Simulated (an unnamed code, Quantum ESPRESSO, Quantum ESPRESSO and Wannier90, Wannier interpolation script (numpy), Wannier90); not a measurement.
**FeCo: anomalous Hall and Nernst conductivities from Wannier functions**

Wanted: a Wannier model of FeCo with spin–orbit coupling, checked against the run, and its Hall response.

Main program and level: Quantum ESPRESSO and Wannier90; PBE, plane waves, spinors with spin–orbit coupling; Wannier interpolation.

Most raw output is cut from this account.

### 1. Starting point

It takes space group Pm-3m (No. 221, cubic). Conventional cell: a = 2.857 Å, b = 2.857 Å, c = 2.857 Å, α = 90.00°, β = 90.00°, γ = 90.00°. Nearest to Fe lie 8 Co at 2.47 Å. Nearest to Co lie 8 Fe at 2.47 Å. Farther neighbours are not listed.

The cell is taken from the Crystallography Open Database. 

### 2. SCF on spinors

Without spin–orbit coupling the anomalous Hall conductivity of a collinear magnet vanishes, so the run uses two-component states. It also sets the energy scale for the windows of the Wannier step. With the coupling on, the direction of the moments lowers the symmetry and decides which components may be finite.

Starting order: parallel moments, majority spin along (0.00, 0.00, 1.00).

File scf.in:

```
&control
  calculation = 'scf', prefix = 'w', outdir = './tmp', pseudo_dir = './pseudo'
/
&system
  ibrav = 0, nat = 2, ntyp = 2
  ecutwfc = 82
  occupations = 'smearing', smearing = 'fd', degauss = 0.003675
  nbnd = 55
  noncolin = .true., lspinorb = .true.
  starting_magnetization(1) = 0.262, angle1(1) = 0.0000, angle2(1) = 0.0000
  starting_magnetization(2) = 0.176, angle1(2) = 0.0000, angle2(2) = 0.0000
/
&electrons
  conv_thr = 1e-09, mixing_beta = 0.4, mixing_mode = 'plain', electron_maxstep = 100
/
CELL_PARAMETERS angstrom
 2.85700000 0.00000000 0.00000000
 0.00000000 2.85700000 0.00000000
 0.00000000 0.00000000 2.85700000
ATOMIC_SPECIES
 Fe 1.0 Fe.upf
 Co 1.0 Co.upf
ATOMIC_POSITIONS crystal
 Fe 0.50000000 0.50000000 0.50000000
 Co 0.00000000 0.00000000 0.00000000
K_POINTS automatic
 7 7 7 0 0 0
```

Launch:

```bash
OMP_NUM_THREADS=1 mpirun -n 2 pw.x -nk 2 -in scf.in > scf.out
```

Wall time 61 s (2 MPI ranks of Arm Neoverse V1, shared host); 2 min of CPU time.

This step gave:

```
Fermi energy           : 18.41 eV
magnetization          : 0, 0, 4.55 μB
absolute magnetization : 4.89 μB
```

Spin moment in the sphere by atom:

| atom | x (μB) | y (μB) | z (μB) | size |
| --- | --- | --- | --- | --- |
| Fe1 | 0.00 | 0.00 | 2.87 | 2.87 |
| Co2 | 0.00 | 0.00 | 1.82 | 1.82 |

The run ends ferromagnetic, in the typed pattern.

### 3. States along a path

A path that lies mostly off the mesh serves as the test of the interpolation.

File bands.in:

```
&control
  calculation = 'bands', prefix = 'w', outdir = './tmp', pseudo_dir = './pseudo', verbosity = 'low'
/
&system
  ibrav = 0, nat = 2, ntyp = 2
  ecutwfc = 82
  occupations = 'smearing', smearing = 'fd', degauss = 0.003675
  nbnd = 55
  noncolin = .true., lspinorb = .true.
  starting_magnetization(1) = 0.262, angle1(1) = 0.0000, angle2(1) = 0.0000
  starting_magnetization(2) = 0.176, angle1(2) = 0.0000, angle2(2) = 0.0000
/
&electrons
  conv_thr = 1e-09, mixing_beta = 0.4, mixing_mode = 'plain', electron_maxstep = 100, diago_full_acc = .true.
/
CELL_PARAMETERS angstrom
 2.85700000 0.00000000 0.00000000
 0.00000000 2.85700000 0.00000000
 0.00000000 0.00000000 2.85700000
ATOMIC_SPECIES
 Fe 1.0 Fe.upf
 Co 1.0 Co.upf
ATOMIC_POSITIONS crystal
 Fe 0.50000000 0.50000000 0.50000000
 Co 0.00000000 0.00000000 0.00000000
K_POINTS crystal_b
6
 0.00000000 0.00000000 0.00000000 10
 0.00000000 0.50000000 0.00000000 10
 0.50000000 0.50000000 0.00000000 10
 0.00000000 0.00000000 0.00000000 10
 0.50000000 0.50000000 0.50000000 10
 0.00000000 0.50000000 0.00000000 10
```

Launch:

```bash
OMP_NUM_THREADS=1 mpirun -n 2 pw.x -nk 2 -in bands.in > bands.out
```

Wall time 45 s (2 MPI ranks); 90 s of CPU time.

### 4. States on the Wannier mesh

This interface needs every point of a uniform mesh, without symmetry, and many empty states for the outer window.

File nscf.in:

```
&control
  calculation = 'nscf', prefix = 'w', outdir = './tmp', pseudo_dir = './pseudo', verbosity = 'low'
/
&system
  ibrav = 0, nat = 2, ntyp = 2
  ecutwfc = 82
  occupations = 'smearing', smearing = 'fd', degauss = 0.003675
  nbnd = 90
  noncolin = .true., lspinorb = .true.
  starting_magnetization(1) = 0.262, angle1(1) = 0.0000, angle2(1) = 0.0000
  starting_magnetization(2) = 0.176, angle1(2) = 0.0000, angle2(2) = 0.0000
  nosym = .true., noinv = .true.
/
&electrons
  conv_thr = 1e-09, mixing_beta = 0.4, mixing_mode = 'plain', electron_maxstep = 100, diago_full_acc = .true.
/
CELL_PARAMETERS angstrom
 2.85700000 0.00000000 0.00000000
 0.00000000 2.85700000 0.00000000
 0.00000000 0.00000000 2.85700000
ATOMIC_SPECIES
 Fe 1.0 Fe.upf
 Co 1.0 Co.upf
ATOMIC_POSITIONS crystal
 Fe 0.50000000 0.50000000 0.50000000
 Co 0.00000000 0.00000000 0.00000000
K_POINTS crystal
125
 0.0000000000 0.0000000000 0.0000000000 0.00800000
 0.0000000000 0.0000000000 0.2000000000 0.00800000
 0.0000000000 0.0000000000 0.4000000000 0.00800000
 ... (the rest of the uniform mesh)
```

Launch:

```bash
OMP_NUM_THREADS=1 mpirun -n 2 pw.x -nk 2 -in nscf.in > nscf.out
```

Run time: 3.9 min. Hardware: 2 MPI ranks.

### 5. The interface to Wannier90

Overlaps between neighbouring points give spreads and the position operator; the spin matrices serve the spin current.

File pw2wan.in:

```
&inputpp
  outdir = './tmp', prefix = 'w', seedname = 'w'
  write_mmn = .true., write_amn = .true., write_spn = .true., spn_formatted = .true.
/
```

Launch:

```bash
OMP_NUM_THREADS=1 mpirun -n 2 pw2wannier90.x -in pw2wan.in > pw2wannier90.out
```

Wall time 63 s (2 MPI ranks); 2.1 min of CPU time.

### 6. Wannier90

The subspace is chosen for smoothness across the zone with the frozen states kept; with no localisation steps the functions are the projections of the trial orbitals on that subspace.

File w.win:

```
num_wann = 36
num_bands = 74
exclude_bands = 1-16
dis_win_max = 68.38
dis_froz_max = 21.41
dis_num_iter = 40
dis_conv_tol = 1e-7
dis_mix_ratio = 0.8
num_iter = 0
conv_tol = 1e-6
conv_window = 4
num_print_cycles = 50
guiding_centres = true
spinors = true
spn_formatted = true
write_u_matrices = true
begin projections
f=0.500000,0.500000,0.500000:s;p;d
f=0.000000,0.000000,0.000000:s;p;d
end projections
begin unit_cell_cart
ang
 2.85700000 0.00000000 0.00000000
 0.00000000 2.85700000 0.00000000
 0.00000000 0.00000000 2.85700000
end unit_cell_cart
begin atoms_frac
Fe 0.50000000 0.50000000 0.50000000
Co 0.00000000 0.00000000 0.00000000
end atoms_frac
mp_grid = 5 5 5
begin kpoints
 0.0000000000 0.0000000000 0.0000000000
 0.0000000000 0.0000000000 0.2000000000
 0.0000000000 0.0000000000 0.4000000000
 ... (the rest of the uniform mesh)
end kpoints
```

Launch:

```bash
OMP_NUM_THREADS=1 mpirun -n 2 wannier90.x w > wannier90.out
```

Wannier90's subspace iteration was stopped at its cap, which is common practice; the check of the interpolation is the first test of the model.

Read from the output:

- gauge-invariant spread: 19.67 Å²
- diagonal spread: 2.21e-6 Å²
- off-diagonal spread: 16.36 Å²
- total spread: 36.03 Å²

### 7. Check of the interpolation

Before any sum the model is held against the path.

File w.win:

```
(the same file with)
geninterp = true
```

Launch:

```bash
OMP_NUM_THREADS=1 postw90.x w > geninterp.out
```

Wall time 1.3 s (1 MPI rank).

Wannier model against the run's bands. Electronic bands along the path, in eV, zero at the Fermi level; # counts the bands kept:

| point | #14 | #15 | #16 | #17 | #18 | #19 | #20 | #21 |
| --- | --- | --- | --- | --- | --- | --- | --- | --- |
| Γ | -1.12 | -1.11 | -1.06 | -1.02 | 0.82 | 0.83 | 1.51 | 1.55 |
| halfway | -1.39 | -1.19 | -1.19 | -0.84 | 0.18 | 0.58 | 0.59 | 1.03 |
| X | -1.16 | -1.14 | -1.12 | -0.99 | -0.85 | -0.38 | -0.27 | -0.27 |
| halfway | -1.62 | -1.30 | -1.27 | -0.66 | -0.53 | 0.20 | 0.25 | 1.14 |
| M | -0.83 | -0.33 | -0.33 | -0.31 | -0.31 | 0.50 | 0.56 | 0.84 |
| halfway | -1.73 | -1.46 | -0.96 | -0.95 | 0.05 | 0.39 | 0.51 | 0.90 |
| Γ | -1.12 | -1.11 | -1.06 | -1.02 | 0.82 | 0.83 | 1.51 | 1.55 |
| halfway | -1.96 | -1.67 | -1.66 | -1.04 | 0.73 | 0.75 | 0.93 | 0.94 |
| R | -2.00 | -1.97 | -1.97 | 0.61 | 0.61 | 1.58 | 1.58 | 8.60 |
| halfway | -1.84 | -1.79 | -1.75 | 0.45 | 0.66 | 0.71 | 1.04 | 1.11 |
| X | -1.16 | -1.14 | -1.12 | -0.99 | -0.85 | -0.38 | -0.27 | -0.27 |

The same for DFT:

| point | #14 | #15 | #16 | #17 | #18 | #19 | #20 | #21 |
| --- | --- | --- | --- | --- | --- | --- | --- | --- |
| Γ | -1.12 | -1.11 | -1.06 | -1.02 | 0.82 | 0.83 | 1.51 | 1.55 |
| X | -1.17 | -1.14 | -1.12 | -1.00 | -0.86 | -0.38 | -0.27 | -0.26 |
| M | -0.83 | -0.31 | -0.31 | -0.29 | -0.29 | 0.50 | 0.56 | 0.84 |
| Γ | -1.12 | -1.11 | -1.06 | -1.02 | 0.82 | 0.83 | 1.51 | 1.55 |
| R | -2.01 | -1.98 | -1.97 | 0.61 | 0.61 | 1.58 | 1.58 | 7.38 |
| X | -1.17 | -1.14 | -1.12 | -1.00 | -0.86 | -0.38 | -0.27 | -0.26 |

This step gave:

| Quantity | Value |
| --- | --- |
| miss along the path near the Fermi energy, r.m.s. | 0.0079 eV |
| miss along the path near the Fermi energy, largest | 0.0862 eV |

### 8. Hall conductivity by postw90

postw90 sums the same curvature point by point at zero temperature, here on a coarse mesh as a check of size and sign.

File w.win:

```
(the same file with)
berry = true
berry_task = ahc
berry_kmesh = 15 15 15
berry_curv_adpt_kmesh = 3
berry_curv_adpt_kmesh_thresh = 200
fermi_energy_min = 17.4146
fermi_energy_max = 19.4146
fermi_energy_step = 0.1
```

Launch:

```bash
OMP_NUM_THREADS=1 mpirun -n 2 postw90.x w > ahc.out
```

T = 0 K, mesh [15, 15, 15]. The anomalous Hall conductivity, xy by shift of the Fermi energy, zero at the Fermi energy typed for the model:

| shift of the Fermi energy (eV) | anomalous Hall conductivity, xy (S/cm) |
| --- | --- |
| -1.000 | -151 |
| -0.900 | -484 |
| -0.800 | -448 |
| -0.700 | -168 |
| -0.600 | -124 |
| -0.500 | -131 |
| -0.400 | -60.9 |
| -0.300 | -100 |
| -0.200 | -112 |
| -0.100 | -191 |
| 0.000 | -300 |
| 0.100 | -112 |
| 0.200 | 66.4 |
| 0.300 | -33.3 |
| 0.400 | -1149 |
| 0.500 | -1097 |
| 0.600 | -517 |
| 0.700 | -45.9 |
| 0.800 | 618 |
| 0.900 | 418 |
| 1.000 | 372 |

The scan is centred on the Fermi energy typed for the model. At zero temperature and on this coarse mesh it is a rough check: at zero shift it gives (0, 0, -300) S/cm, and the dense sum at 100 K, made further on, gives (0, 0, -246).

### 9. Sums over the zone

The Berry curvature peaks sharply where spin–orbit coupling splits states near the Fermi energy, so the sum is repeated on finer meshes, and a temperature smooths the occupation step.

A script takes Wannier90's subspace and gauge as they are, with no iterations of its own, and reads the exact spin matrices. Pairs of states closer than 0.02 eV are damped in the spin and orbital sums (the key broadening serves the optics alone). Meshes are rounded to multiples of the Wannier mesh, and the results are averaged over the point group, which imposes its zeros and equalities. Vectors are given as (σ_yz, σ_zx, σ_xy). The axis is that of the majority spin, which the programs print as a positive magnetization (up less down electrons); the magnetic moment of electrons points against their spin, so papers that count along it give the other sign.

File berry.in:

```
seed = w
model = wannier90
reduce_mesh = true
fermi_energy = 18.41456
temperature = 100
threads = 2
electrons = 17
moments = 0.000 0.000 2.872  -0.000 0.000 1.821
meshes = 20 20 20  40 40 40  65 65 65
outer_window = 9.12 68.38
frozen_window = 9.12 21.41
broadening = 0.1
plane = -0.5 -0.5 -0.0  1 0 0  0 1 0
plane_points = 61
node_window = 0.2
node_mesh = 14
```

Launch:

```bash
python berry.py berry.in
```

The job ended after 87 s (2 threads; peak memory 0.59 GiB; 2.6 min of CPU time).

The model follows the run's bands within 1.5 eV of the Fermi energy to 7.9 meV r.m.s. and 86 meV at worst, inside the 50 and 400 meV that were set as limits.

On the meshes from coarse to fine the Hall conductivity along the spin axis at 100 K reads -309, -393 and -246 S/cm. The last step changes it by about 60 %, so the sum is not converged.

On the meshes from coarse to fine the spin Hall component z:xy at 100 K reads 1, 8 and 1 (hbar/e) S/cm. The value is small, and the last step changes it by about 6.

T = 100 K, mesh [65, 65, 65]. Anomalous Hall conductivity, xy against shift of the Fermi energy, zero at the neutral filling:

shift of the Fermi energy (eV), anomalous Hall conductivity, xy (S/cm) and a bar from the least value:
```
    -1.50       1017 ##############################
    -1.40       -163 ############
    -1.35        -90 #############
    -1.25       -412 ########
    -1.20       -654 ####
    -1.10       -373 ########
    -1.00       -330 #########
    -0.95       -277 ##########
    -0.85         24 ###############
    -0.75        -95 #############
    -0.70       -149 ############
    -0.60        -99 #############
    -0.55       -107 #############
    -0.45       -133 ############
    -0.35       -109 #############
    -0.30       -111 ############
    -0.20       -226 ###########
    -0.10       -219 ###########
    -0.05       -173 ############
     0.00       -246 ##########
     0.05       -277 ##########
     0.10       -290 ##########
     0.20        -30 ##############
     0.30       -276 ##########
     0.35       -737 ###
     0.45       -914 
     0.55       -482 #######
     0.60       -341 #########
     0.70       -150 ############
     0.75         74 ###############
     0.85        356 ####################
     0.95        -72 #############
     1.00        143 ################
     1.10         15 ##############
     1.20        359 ####################
     1.25        106 ################
     1.35        -51 #############
     1.40        -79 #############
     1.50       -262 ##########
```

T = 100 K, mesh [65, 65, 65]. Table of spin Hall conductivity, z:xy by shift of the Fermi energy, zero at the neutral filling:

| shift of the Fermi energy (eV) | spin Hall conductivity, z:xy ((hbar/e) S/cm) |
| --- | --- |
| -1.50 | 288 |
| -1.40 | 120 |
| -1.30 | 180 |
| -1.20 | 126 |
| -1.10 | 197 |
| -1.00 | 287 |
| -0.90 | 91.6 |
| -0.80 | 11.8 |
| -0.65 | 22.1 |
| -0.55 | 34.9 |
| -0.45 | 30.9 |
| -0.35 | 40.6 |
| -0.25 | -0.3 |
| -0.15 | -18.7 |
| -0.05 | -10.5 |
| 0.00 | 1.4 |
| 0.05 | -4.9 |
| 0.15 | 66.1 |
| 0.25 | 219 |
| 0.35 | -16.6 |
| 0.45 | 47.6 |
| 0.55 | -8.7 |
| 0.65 | 204 |
| 0.80 | 472 |
| 0.90 | 544 |
| 1.00 | 230 |
| 1.10 | 58.9 |
| 1.20 | 78.8 |
| 1.30 | 144 |
| 1.40 | 194 |
| 1.50 | 320 |

Sign(Ω) log10(1 + |Ω|/Å²), Ω along z of the filled states over k along [1.0, 0.0, 0.0] and k along [0.0, 1.0, 0.0].

Values, 12 rows by 16 columns, each cell a mean:
```
 0.251  0.120  0.055  0.038 -0.123 -0.150 -0.075 -0.067 -0.067 -0.075 -0.150 -0.123  0.038  0.055  0.120  0.251
 0.080  0.068  0.049  0.045 -0.053 -0.021  0.035 -0.061 -0.061  0.035 -0.021 -0.053  0.045  0.049  0.068  0.080
 0.037  0.049  0.043  0.042  0.035  0.043  0.064  0.039  0.039  0.064  0.043  0.035  0.042  0.043  0.049  0.037
-0.179 -0.112 -0.016  0.038  0.025  0.022  0.030  0.034  0.034  0.030  0.022  0.025  0.038 -0.016 -0.112 -0.179
-0.066 -0.024  0.095  0.043  0.026  0.021  0.020  0.020  0.020  0.020  0.021  0.026  0.043  0.095 -0.024 -0.066
-0.051 -0.138  0.031  0.042  0.035  0.022  0.020  0.020  0.020  0.020  0.022  0.035  0.042  0.031 -0.138 -0.051
-0.051 -0.138  0.031  0.042  0.035  0.022  0.020  0.020  0.020  0.020  0.022  0.035  0.042  0.031 -0.138 -0.051
-0.066 -0.024  0.095  0.043  0.026  0.021  0.020  0.020  0.020  0.020  0.021  0.026  0.043  0.095 -0.024 -0.066
-0.179 -0.112 -0.016  0.038  0.025  0.022  0.030  0.034  0.034  0.030  0.022  0.025  0.038 -0.016 -0.112 -0.179
 0.037  0.049  0.043  0.042  0.035  0.043  0.064  0.039  0.039  0.064  0.043  0.035  0.042  0.043  0.049  0.037
 0.080  0.068  0.049  0.045 -0.053 -0.021  0.035 -0.061 -0.061  0.035 -0.021 -0.053  0.045  0.049  0.068  0.080
 0.251  0.120  0.055  0.038 -0.123 -0.150 -0.075 -0.067 -0.067 -0.075 -0.150 -0.123  0.038  0.055  0.120  0.251
```
Columns: k along [1.0, 0.0, 0.0] from -0.5 to 0.5; rows upwards: k along [0.0, 1.0, 0.0] from -0.5 to 0.5.

Touching points found near the Fermi energy:

| k1 | k2 | k3 | lower band of the model | E - EF (eV) | Chern number (0: line or unresolved) |
| --- | --- | --- | --- | --- | --- |
| -0.0113 | 0.3807 | 0 | 19 | -0.039 | 0 |
| 0.3807 | -0.0113 | 0 | 19 | -0.039 | 0 |
| -0.0163 | -0.3606 | 0 | 19 | 0.039 | 0 |
| -0.3606 | -0.0163 | 0 | 19 | 0.039 | 0 |
| 0 | 0 | 0.4424 | 20 | -0.185 | 0 |
| 0.44 | -0.0408 | 0 | 19 | -0.194 | 0 |
| -0.0408 | 0.44 | 0 | 19 | -0.194 | 0 |
| 0.4411 | 0.0937 | 0 | 19 | -0.121 | 0 |
| 0.0937 | 0.4411 | 0 | 19 | -0.121 | 0 |
| -0.0142 | 0.3667 | 0 | 19 | 0.015 | 0 |
| 0.3667 | -0.0142 | 0 | 19 | 0.015 | 0 |

Lorentzian half width 0.1 eV; sound only where both levels lie in the frozen window. The interband conductivity by photon energy:

| photon energy (eV) | Re xx = Re yy (S/cm) | Re zz (S/cm) | Re xy (S/cm) | Im xy (S/cm) |
| --- | --- | --- | --- | --- |
| 0.000 | 3060 | 3407 | -160 | 0 |
| 0.500 | 1245 | 1325 | -99 | -12 |
| 1.000 | 4601 | 4630 | -336 | 100 |
| 1.500 | 4686 | 4686 | -323 | -103 |
| 2.000 | 6718 | 6714 | -261 | -315 |
| 2.500 | 9769 | 9751 | 116 | -330 |
| 3.000 | 7689 | 7678 | 74 | -189 |
| 3.500 | 5858 | 5867 | 99 | -128 |
| 4.000 | 3865 | 3869 | 84 | -79 |
| 4.500 | 3012 | 3009 | 66 | -71 |
| 5.000 | 2621 | 2623 | 72 | -57 |
| 5.500 | 2773 | 2775 | 86 | -48 |
| 6.000 | 2711 | 2716 | 107 | -23 |

### 10. Spin Hall conductivity by postw90

postw90 gives one component by its own formula, as a check of size and sign.

File w.win:

```
(the same file with)
berry = true
berry_task = shc
shc_method = qiao
berry_kmesh = 15 15 15
shc_alpha = 1
shc_beta = 2
shc_gamma = 3
kubo_adpt_smr = false
kubo_smr_fixed_en_width = 0.1
fermi_energy_min = 17.4146
fermi_energy_max = 19.4146
fermi_energy_step = 0.1
```

Launch:

```bash
OMP_NUM_THREADS=1 mpirun -n 2 postw90.x w > shc.out
```

T = 0 K, mesh [15, 15, 15]. Spin Hall conductivity, z:xy against shift of the Fermi energy, zero at the Fermi energy typed for the model:

| shift of the Fermi energy (eV) | spin Hall conductivity, z:xy ((hbar/e) S/cm) |
| --- | --- |
| -1.000 | 206 |
| -0.900 | 242 |
| -0.800 | 275 |
| -0.700 | 23.2 |
| -0.600 | 37 |
| -0.500 | 7.8 |
| -0.400 | 38.8 |
| -0.300 | 123 |
| -0.200 | 25 |
| -0.100 | 9.9 |
| 0.000 | -2.7 |
| 0.100 | 10.6 |
| 0.200 | 108 |
| 0.300 | 94.5 |
| 0.400 | -7.8 |
| 0.500 | -6 |
| 0.600 | 18.2 |
| 0.700 | 105 |
| 0.800 | 267 |
| 0.900 | 207 |
| 1.000 | 189 |

The scan is centred on the Fermi energy typed for the model. At zero temperature and on this coarse mesh it is a rough check: at zero shift it gives -2.7, and the dense sum at 100 K gave 1.4 for this component. The two also damp close pairs of states differently (0.1 and 0.02 eV), which matters where spin–orbit splittings are that small.

### 11. What came out

```json
{
 "state": "ferromagnetic",
 "anomalous Hall conductivity at 100 K (yz, zx, xy)": "0, 0, -246 S/cm",
 "anomalous Nernst conductivity at 100 K": "0, 0, 0.73 A/(m K), in doubt",
 "spin Hall conductivity z:xy (spin:current,field) at 100 K": "1 (hbar/e) S/cm",
 "Wannier functions": "36, miss along the path 7.9 meV r.m.s. near the Fermi energy"
}
```

In words: At 100 K the intrinsic Hall conductivity along the spin axis is -246 S/cm (in doubt, see below). The spin Hall conductivity z:xy is 1 (hbar/e) S/cm (in doubt, see below). In doubt: the Hall value (not converged in the mesh), the Nernst value (not converged in the mesh) and the spin Hall value (on the coarsest mesh the averaging over the point group removed a part that isn't small against it). A shift of the Fermi energy by ±0.1 eV moves the largest component between -290 and -173 S/cm, so doping, disorder or another functional can change it much. Narrow spikes in the scan can be artefacts of the mesh. The curvature on the map reaches about 3.3 Å². In the results only the spin Hall component with the spin along the moments is given; where spin–orbit splittings are small, it also hangs on the damping of close pairs (0.02 eV here). Only the intrinsic part is computed; wherever there are carriers, scattering adds side-jump and skew parts of either sign. The typed magnetic state was kept; it was not shown to be the lowest, and a real sample may order otherwise.

[Logs and program files are shortened in this print: banners, set-up blocks, solver, clock and traceback lines can be left out without a mark of their own.]

[Logs are printed without paths, hosts, clocks, repeated set-up lines and the standing remarks that a program may print on its own settings, such as how far it seeks lower states.]

[Hosts, paths, dates, database ids (printed as entryN), source tags and the programs' standing remarks are cut or masked in the printed files.]

[Where a cell is said to come from a database of computed structures, the database is the Materials Project.]

[Lattice constants of own cells that a recipe calls measured were typed without a cited source.]

[This study's Quantum ESPRESSO runs used version 7.5.]
